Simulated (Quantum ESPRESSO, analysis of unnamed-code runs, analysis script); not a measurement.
Entries from a set of simulations; values are calculated unless marked as measured.

How much does a low cutoff cost Ti_Al in AlN (P6_3mc)? (Quantum ESPRESSO). The cell holds 72 atoms: 35 Al, 36 N and 1 Ti. Its edges and angles: a = 9.345 Å, b = 9.345 Å, c = 9.978 Å, α = 90.0°, β = 90.0°, γ = 120.0°. It derives from AlN (space group P6_3mc). Nearest the centre at fractional (0.444, 0.556, 0.500): Ti34 at 0.12 Å, N40 at 1.95 Å, N11 at 1.99 Å, N35 at 2.00 Å, N43 at 2.01 Å, N36 at 3.04 Å, Al13 at 3.07 Å, Al45 at 3.08 Å. The calculation used Quantum ESPRESSO plane-wave DFT, PBEsol, GBRV 1.5 PBEsol potentials; relaxation of all atoms of a defect supercell (and 2 further levels or steps) in Quantum ESPRESSO 7.5 and analysis script, with k points one point (1/4, 1/4, 1/4), cutoff 544.228 eV, 153 bands, valence N: 5.0, Al: 3.0, Ti: 12.0 e, potential kinds N: us, Al: us, Ti: us, pp set GBRV 1.5 PBEsol, ecut scale 0.9, cell from relaxed with Quantum ESPRESSO at this level in an earlier run in one of its runs. The difference in the gap is 0.037 eV and the largest difference in a level is 0.025 eV. The largest difference in a formation energy is 0.019 eV. It took 4 runs, 54 min in all on 2 MPI ranks of Arm Neoverse V1, shared host (the runs of this entry). The corrected levels differ by at most 0.025 eV, the gaps by 0.037 eV and the formation energies by 0.019 eV. The cutoff of 27 Ry gives (+1/0) at 3.13 eV above the valence top, in a gap of 4.04 eV (charges 0 to +1 were run). The program's warnings: negative rho and the system is metallic, specify occupations. Limits: one k-point off the zone centre stands for the whole zone; PBEsol makes the gap too small and tends to spread out bound carriers.

[Hosts, paths, dates, database ids (printed as entryN), source tags and the programs' standing remarks are cut or masked in the printed files.]
